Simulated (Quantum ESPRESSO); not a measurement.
Computed results, one entry a study.

```json
{"subject": "Mg2Ge (Fm-3m): zone-centre phonons", "lattice_ang": [[0.0, 3.1448, 3.1448], [3.1448, 0.0, 3.1448], [3.1448, 3.1448, 0.0]], "atoms": [["Mg", 0.25, 0.25, 0.25], ["Mg", 0.75, 0.75, 0.75], ["Ge", 0.0, 0.0, 0.0]], "method": "DFT LDA, scalar-relativistic, plane waves, PseudoDojo norm-conserving pseudopotentials", "program": "Quantum ESPRESSO 7.5", "settings_of_one_run": "cutoff 84 Ry, 8×8×8 k-mesh, Gaussian occupations, smearing width 0.002 Ry, response threshold 1.00e-18, q point (0, 0, 0)", "notes": "The database entry behind the starting cell differs from later determinations by our own check (0.1 to 0.3 % short, probably kX units). Left out of this account: PBE with PseudoDojo NC, since it is gradient-corrected and no frozen-mode check or second program bears its response out; PBEsol with PseudoDojo NC, since it is gradient-corrected and no frozen-mode check or second program bears its response out. What is said of the levels holds for those shown. These are harmonic frequencies at zero temperature: anharmonic shifts and linewidths and thermal expansion are left out.", "results": {"space_group_after_relaxation": "Fm-3m", "volume_per_atom": "20.7 Å³", "gap_on_the_k_mesh": "0.0968 eV", "highest_optical_zone_centre_mode_no_lo_to_term": "260.3 cm⁻¹", "lowest_optical_zone_centre_mode": "221.2 cm⁻¹", "imaginary_optical_modes_at_the_zone_centre_no_q_mesh_in_this_session": "none"}}
```

Wall times in the study that this comes from, which may hold more runs than are used here (LDA, Mg2Ge, 3 atoms), on shared hosts:

| program | run | k-mesh | cutoff | hardware | wall time |
| --- | --- | --- | --- | --- | --- |
| Quantum ESPRESSO's pw.x | SCF | 6×6×6 | 84 Ry | 4 MPI ranks of Intel Xeon Platinum 8488C (Sapphire Rapids) | 4.4 s |
| Quantum ESPRESSO's pw.x | cell relaxation | 8×8×8 | 101 Ry | 4 MPI ranks of Intel Xeon Platinum 8488C (Sapphire Rapids) | 75 s |
| Quantum ESPRESSO's pw.x | SCF | 8×8×8 | 84 Ry | 4 MPI ranks of Intel Xeon Platinum 8488C (Sapphire Rapids) | 11 s |
| Quantum ESPRESSO's ph.x | phonons by linear response | 8×8×8 | 84 Ry | 4 MPI ranks of Intel Xeon Platinum 8488C (Sapphire Rapids) | 4.9 min |
| Quantum ESPRESSO's dynmat.x | zone-centre modes, IR and Raman | 8×8×8 | 84 Ry | 1 thread of Intel Xeon Platinum 8488C (Sapphire Rapids) | 0.78 s |

Each time is that of one step. Some steps read the files of earlier runs, which need not all be listed here.

[Host names and launcher messages were left out of these logs when they were recorded.]

[Logs are printed without paths, hosts, clocks, repeated set-up lines and the standing remarks that a program may print on its own settings, such as how far it seeks lower states.]

[Hosts, paths, dates, database ids (printed as entryN), source tags and the programs' standing remarks are cut or masked in the printed files.]
